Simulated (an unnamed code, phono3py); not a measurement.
**Phonon transport in Ge (Germanium, Fd-3m)**

How well does the lattice of Germanium conduct heat?

Calculated with the unnamed code; DFT LDA, scalar-relativistic, plane waves, PAW.

**Measured values to reproduce.**

For Ge, diamond (bulk Ge, quoted experimental value), “Highly heterogeneous epitaxy of flexoelectric BaTiO3-δ membrane on Ge” (2022, pmc:9151678) quotes earlier work: lattice constant a (conventional cubic cell) 5.658 Å [literature experimental value quoted without reference in the paper's DFT methods].

“Defect-free high Sn-content GeSn on insulator grown by rapid melting growth” (2016, pmc:5150248) reports for Ge, diamond cubic, by micro-Raman, 488 nm excitation (bulk Ge reference, 300 K): Raman mode (Ge-Ge mode (zone-centre optical phonon)) 301 cm⁻¹ [Bulk Ge reference spectrum shown for comparison; peak given only to the nearest 1 cm-1.].

Report form: the programs' logs are mostly left out.

## 1. The starting structure

Symmetry: Fd-3m, No. 227, cubic system. Conventional cell: a = 5.658 Å, b = 5.658 Å, c = 5.658 Å, α = 90.00°, β = 90.00°, γ = 90.00°. Nearest to Ge lie 4 Ge at 2.45 Å.

## 2. Probe on a coarse mesh

Before spending time, one coarse run tells the gap and the pressure of the starting cell.

input.yaml reads:

```yaml
crystal:
  lattice:
    - [0.0, 2.82891, 2.82891]
    - [2.82891, 0.0, 2.82891]
    - [2.82891, 2.82891, 0.0]
  atoms:
    - { symbol: Ge, position: [0.0, 0.0, 0.0] }
    - { symbol: Ge, position: [0.25, 0.25, 0.25] }
kpoints:
  mp_grid: { grid: [6, 6, 6] }
hamiltonian:
  xc: lda
scf:
  occupations: { method: gaussian, width: 0.1 }
output:
  forces: true
  stress: true
  eigenvalues: true
```

Run with:

```bash
> dft run input.yaml --threads 16 --pin off --max-ram 30720MiB --backend cpu --events-out ev --progress --plain --runs-dir out
```

The job ended after 0.57 s (16 threads of Arm Neoverse N1, shared host; peak memory 0.32 GiB).

Numbers from this step:

| Quantity | Value |
| --- | --- |
| pressure | -1.153 GPa |
| volume per atom | 22.64 Å³ |
| gap on the k-mesh | 0 eV |

The start is under -1.2 GPa at this level and looks like a metal on this mesh.

## 3. Relaxation

Phonons are second derivatives about a minimum, so cell and atoms are relaxed first, inside the symmetry of the start.

input.yaml, the sections that differ from step 2:

```yaml
kpoints:
  mp_grid: { grid: [14, 14, 14] }
output:
  forces: true
  stress: true
  eigenvalues: true
  write_density: true
  write_potential: true
  elf: true
  volumetric_format: npy
relax:
  adjacent_minimum: "off"
  f_tol: 0.005
  max_steps: 80
  cell: { stress_tol: 0.05 }
# crystal, hamiltonian, scf: as in step 2
```

Wall time 3.7 s (16 threads); peak memory 0.5 GiB; 39 s of CPU time.

The steps of the relaxation:

```tsv
step	energy less that of the first step (eV)	largest force component (eV/Å)	pressure (GPa)	volume (Å³)
1	0.0000	0.0000	-1.30	45.28
2	-0.0035	0.0000	-0.26	44.59
3	-0.0037	0.0000	0.01	44.42
4*	-0.0035	0.0000	0.01	44.42
```

Relaxation steps marked * repeat the geometry before them on a plane-wave basis chosen anew for their cell, so energy and pressure can jump there.

Forces are held to the 48 operations that the run works with; a distortion that breaks them can't arise in this run.

```tsv
conventional cell, symmetrised	before	after	change
a (Å)	5.658	5.622	-0.6 %
b (Å)	5.658	5.622	-0.6 %
c (Å)	5.658	5.622	-0.6 %
volume (Å³/atom)	22.64	22.21	-1.9 %
```

The relaxed structure:

```xyz
2
Lattice="0.0000 2.8109 2.8109 2.8109 0.0000 2.8109 2.8109 2.8109 0.0000" Properties=species:S:1:pos:R:3 pbc="T T T"
Ge    0.0000    0.0000    0.0000
Ge    1.4055    1.4055    1.4055
```

This step gave:

```
pressure        : 0.01026 GPa
volume per atom : 22.21 Å³
```

ELF in the ac plane of a cell with a along [110], b along [-110] and c along [001] of the cube at fractional y = 0.000, with atoms of Ge within 0.2 Å of it. It is the smooth field of the valence electrons, not physical close to the nuclei.

Ten even steps from '_' (0.02) to '@' (0.69), each cell a mean:
```
____::==++****++--..______::==++****++--..__
__..==++++====++==::____..==++++====++==::__
::--++++--....==++==::::--++++--....==++==::
++####++..____--**##**++####++..____--**##**
**%%@@##--....++%%@@****%%@@##--....++%%@@**
==**@@@@**==++%%@@##====**@@@@**==++%%@@##==
__::**@@%%**##@@%%==..__::**@@%%**##@@%%==..
....++##**==++##**--__....++##**==++##**--__
..--++++--..::==++==::..--++++--..::==++==::
++++++--..____::==++++++++++--..____::==++++
**++--..______..::==++**++--..______..::==++
--::..__________..::----::..__________..::--
..____________________..____________________
________......________________......________
______..--==--::..__________..--==--::..____
```
Columns run along a (8.0 Å), rows up along c (5.6 Å), edges of the conventional cell, whose origin can differ from the input's. Atoms in or near the plane, at fractional coordinates: Ge at (0.00, 0.50), Ge at (0.50, 0.50), Ge at (0.25, 0.75), Ge at (0.75, 0.75).

Electrostatic potential energy in the ac plane of a cell with a along [110], b along [-110] and c along [001] of the cube at fractional y = 0.000, with atoms of Ge within 0.2 Å of it. With pseudopotentials it is smooth inside the atoms' cores, unlike the true potential.

Values in eV, 8 rows by 16 columns, each cell a mean:
```
 12  11   7  -1  -3   4  10  12  12  11   7  -1  -3   4  10  12
 10   8  -8 -28 -30 -16   6  10  10   8  -8 -28 -30 -16   6  10
 -3   3  -5 -24 -27 -12   3  -2  -3   3  -5 -24 -27 -12   3  -2
-30 -16   4   4   3   5  -8 -28 -30 -16   4   4   3   5  -8 -28
-27 -12   7  11  11   9  -4 -24 -27 -12   7  11  11   9  -4 -24
  3   7  11  12  12  11   9   4   3   7  11  12  12  11   9   4
 11  12  12  12  12  12  12  11  11  12  12  12  12  12  12  11
 12  12  11  11  11  11  12  12  12  12  11  11  11  11  12  12
```
Columns run along a (8.0 Å; values clipped at the 3rd and 97th percentile), rows up along c (5.6 Å), edges of the conventional cell, whose origin can differ from the input's. Atoms in or near the plane, at fractional coordinates: Ge at (0.00, 0.50), Ge at (0.50, 0.50), Ge at (0.25, 0.75), Ge at (0.75, 0.75).

Valence density in the ac plane of a cell with a along [110], b along [-110] and c along [001] of the cube at fractional y = 0.000, with atoms of Ge within 0.2 Å of it. It is the smooth field of the valence electrons, not physical close to the nuclei.

Ten steps, logarithmic in the rise over the least value, from '0' (0 e/Å³) to '9' (41 e/Å³), each cell a mean:
```
0000010000000000100000
0001122100000011221000
0001476210000014762100
0012698310000126983100
1112476311111124763111
3211222112332112221123
8521111113785211111137
9621000014896210000148
6310000012563100000125
2100000001121000000011
0000000000000000000000
0000000000000000000000
0000000000000000000000
0000000000000000000000
0000000000000000000000
```
Columns run along a (8.0 Å), rows up along c (5.6 Å), edges of the conventional cell, whose origin can differ from the input's. Atoms in or near the plane, at fractional coordinates: Ge at (0.00, 0.50), Ge at (0.50, 0.50), Ge at (0.25, 0.75), Ge at (0.75, 0.75).

The relaxation ends with a pressure of 0.01 GPa.

## 4. Relaxing to small residual forces and stress

The relaxation is repeated with tighter thresholds on force and stress, since phonons are sensitive to what is left; a change of mesh or smearing in the input moves the cell too.

input.yaml reads:

```yaml
crystal:
  lattice:
    - [0.0, 2.8109102545, 2.8109102545]
    - [2.8109102545, 0.0, 2.8109102545]
    - [2.8109102545, 2.8109102545, 0.0]
  atoms:
    - { symbol: Ge, position: [0.0, 0.0, 0.0] }
    - { symbol: Ge, position: [0.25, 0.25, 0.25] }
kpoints:
  mp_grid: { grid: [15, 15, 15] }
hamiltonian:
  xc: lda
scf:
  occupations: { method: methfessel_paxton, width: 0.2 }
output:
  forces: true
  stress: true
  eigenvalues: true
relax:
  adjacent_minimum: "off"
  f_tol: 0.001
  max_steps: 60
  cell: { stress_tol: 0.01 }
```

Elapsed: 3.7 s, on 16 threads; peak memory 0.5 GiB.

Little changed from the start: no atom moved by 0.005 Å and no cell edge by 0.1 %.

Numbers from this step:

```yaml
pressure: 0.002227 GPa
```

The residual pressure is 0.0022 GPa, small enough for phonons.

## 5. A faulty attempt

This input was changed on purpose, to see how the program answers.

input.yaml reads:

```yaml
crystal:
  lattice:
    - [0.0, 2.8110171274, 2.8110171274]
    - [2.8110171274, 0.0, 2.8110171274]
    - [2.8110171274, 2.8110171274, 0.0]
  atoms:
    - { symbol: Ge, position: [0.0, 0.0, 0.0] }
    - { symbol: Ge, position: [0.25, 0.25, 0.25] }
kpoints:
  mp_grid: { grid: [11, 11, 11] }
hamiltonian:
  xc: lda
scf:
  occupations: { method: methfessel_paxton, width: 0.2 }
  max_iter: 50
output:
  eigenvalues: true
phonons:
  supercell: [2, 2, 2]
  dielectric: false
  third_order: { supercell: [2, 2, 2], pair_cutoff: 2.584 }
  lattice_thermal_conductivity:
    qmesh: [9, 9, 9]
    temperatures: [300]
    isotope_mass_variance: [{ species: Ge, variance: 0.0005867 }]
```

Run time: 0.05 s. Hardware: 16 threads; peak memory 0.031 GiB.

The program refused the input before any cycle.

The program's message: “Error: 6 input errors — fix all and re-run
  1. invalid value for `phonons.supercell`: axis 0: the count 2 must divide kpoints.mp_grid.grid dimension 11 — the displaced supercells solve the k-mesh fol …”

The fault put into the input: a k mesh that the supercell doesn't divide.

## 6. A cheap rung

A small supercell and a short cutoff cost little, and show how far such settings carry.

input.yaml, the sections that differ from step 5:

```yaml
kpoints:
  mp_grid: { grid: [12, 12, 12] }
scf:
  occupations: { method: methfessel_paxton, width: 0.2 }
phonons:
  method: fd
  qmesh: [4, 4, 4]
  temperatures: { t_max: 1000, t_step: 50 }
  qpath:
    path:
      - [[0.0, 0.0, 0.0], [0.5, 0.0, 0.5], [0.625, 0.25, 0.625]]
      - [[0.375, 0.375, 0.75], [0.0, 0.0, 0.0], [0.5, 0.5, 0.5], [0.5, 0.25, 0.75], [0.5, 0.0, 0.5]]
    npoints: 10
  third_order: { supercell: [2, 2, 2], pair_cutoff: 2.584 }
  lattice_thermal_conductivity:
    qmesh: [11, 11, 11]
    temperatures: [50.0, 100.0, 150.0, 200.0, 300.0, 400.0, 500.0, 600.0, 800.0, 1000.0]
    isotope_mass_variance: [{ species: Ge, variance: 0.0005867 }]
  dielectric: false
# crystal, hamiltonian, output: as in step 5
```

Run time: 20 min. Hardware: 16 threads; peak memory 6.7 GiB.

This step gave:

- Γ frequencies: 0, 0, 0, 287.7, 287.7, 287.7 cm⁻¹ (negative: imaginary)
- lowest frequency on the path: 0 cm⁻¹
- zero-point energy: 0.06985 eV/cell
- point group: m-3m
- highest frequency: 289.6 cm⁻¹
- Debye temperature from the second moment: 383 K
- κ at 300 K (relaxation time): 34.15 W/m/K
- κ at 300 K (full solution): 34.46 W/m/K
- dipole term: none
- mean free path at half of κ: 142 nm
- share of κ above the three lowest branches: 0.065
- third-order blocks: 26
- periodic aliases dropped: 0
- largest relative sum-rule correction: 0.02451
- displaced cells, third order: 18

W/m/K. Kappa, by row:

```tsv
T (K)	RTA xx	RTA yy	RTA zz	full xx	full yy	full zz	coherence part xx	coherence part yy	coherence part zz	ending	iterations	least Ritz value
50	205.4	205.4	205.4	199.8	199.8	199.8	0.008517	0.008517	0.008517	converged	6	0.775
100	104.1	104.1	104.1	102.1	102.1	102.1	0.06008	0.06008	0.06008	converged	7	0.709
150	67.44	67.44	67.44	66.89	66.89	66.89	0.1005	0.1005	0.1005	converged	7	0.697
200	50.49	50.49	50.49	50.48	50.48	50.48	0.1228	0.1228	0.1228	converged	7	0.69
300	34.15	34.15	34.15	34.46	34.46	34.46	0.1408	0.1408	0.1408	converged	7	0.681
400	26.01	26.01	26.01	26.38	26.38	26.38	0.1448	0.1448	0.1448	converged	7	0.675
500	21.07	21.07	21.07	21.44	21.44	21.44	0.1443	0.1443	0.1443	converged	7	0.671
600	17.74	17.74	17.74	18.08	18.08	18.08	0.1426	0.1426	0.1426	converged	7	0.668
800	13.5	13.5	13.5	13.81	13.81	13.81	0.1391	0.1391	0.1391	converged	7	0.664
1000	10.92	10.92	10.92	11.18	11.18	11.18	0.1367	0.1367	0.1367	converged	7	0.661
```

This rung gives 34.1 W/(m K) at 300 K by relaxation time, but with 16 atoms, 1 neighbour distance inside the cutoff and a 11×11×11 mesh it is a test, not the conductivity of the crystal.

## 7. A first try at the third-order batch, third order supercell 3×3×3, pair cutoff 4.125 Å

This batch did not finish: the script that drives the runs cut it off, as soon as it could not fit the time left for it.

Changes to input.yaml since step 6:

```diff
@@ -18,3 +18,3 @@
   method: fd
-  qmesh: [4, 4, 4]
+  qmesh: [6, 6, 6]
   temperatures: { t_max: 1000, t_step: 50 }
@@ -25,5 +25,5 @@
     npoints: 10
-  third_order: { supercell: [2, 2, 2], pair_cutoff: 2.584 }
+  third_order: { supercell: [3, 3, 3], pair_cutoff: 4.125 }
   lattice_thermal_conductivity:
-    qmesh: [11, 11, 11]
+    qmesh: [19, 19, 19]
     temperatures: [50.0, 100.0, 150.0, 200.0, 300.0, 400.0, 500.0, 600.0, 800.0, 1000.0]
```

Run time: 41 min. Hardware: 16 threads.

The run was cut off at the time limit after its SCF cycle had converged; no result of it is taken.

## 8. Outcome

```json
{"conductivity": "not obtained on sound settings"}
```

What this shows: No conductivity was obtained: the third-order run did not finish in the time allowed.

Calculation against experiment:

```
                                    quantity  measured             LDA
                      lattice constant a (Å)     5.658  5.622 (-0.6 %)
Raman mode, Ge-Ge mode (zone-centre … (cm⁻¹)       301    288 (-4.4 %)
```

Measured values from pmc:9151678 (2022) and pmc:5150248 (2016).

**Verdict.** The lattice constant a is off by -0.6 %: good agreement. The Raman mode is off by -4.4 %: fair agreement. The grades are ours: good and fair within 0.7 and 1.5 % for the lattice constant a and 3 and 7 % for the Raman mode. Zero-point motion and thermal expansion (measured at up to 300 K) are not in the computed lattice constants and Raman mode.

[Logs are printed without paths, hosts, clocks, repeated set-up lines and the standing remarks that a program may print on its own settings, such as how far it seeks lower states.]

[Hosts, paths, dates, database ids (printed as entryN), source tags and the programs' standing remarks are cut or masked in the printed files.]

[A step with changed settings may run another functional than the one named; its input shows which.]

[Pressures of single members of a volume series are the stress at the run's cutoff; with an incomplete basis they can lie off −dE/dV of the same runs, and they are not shown converged.]
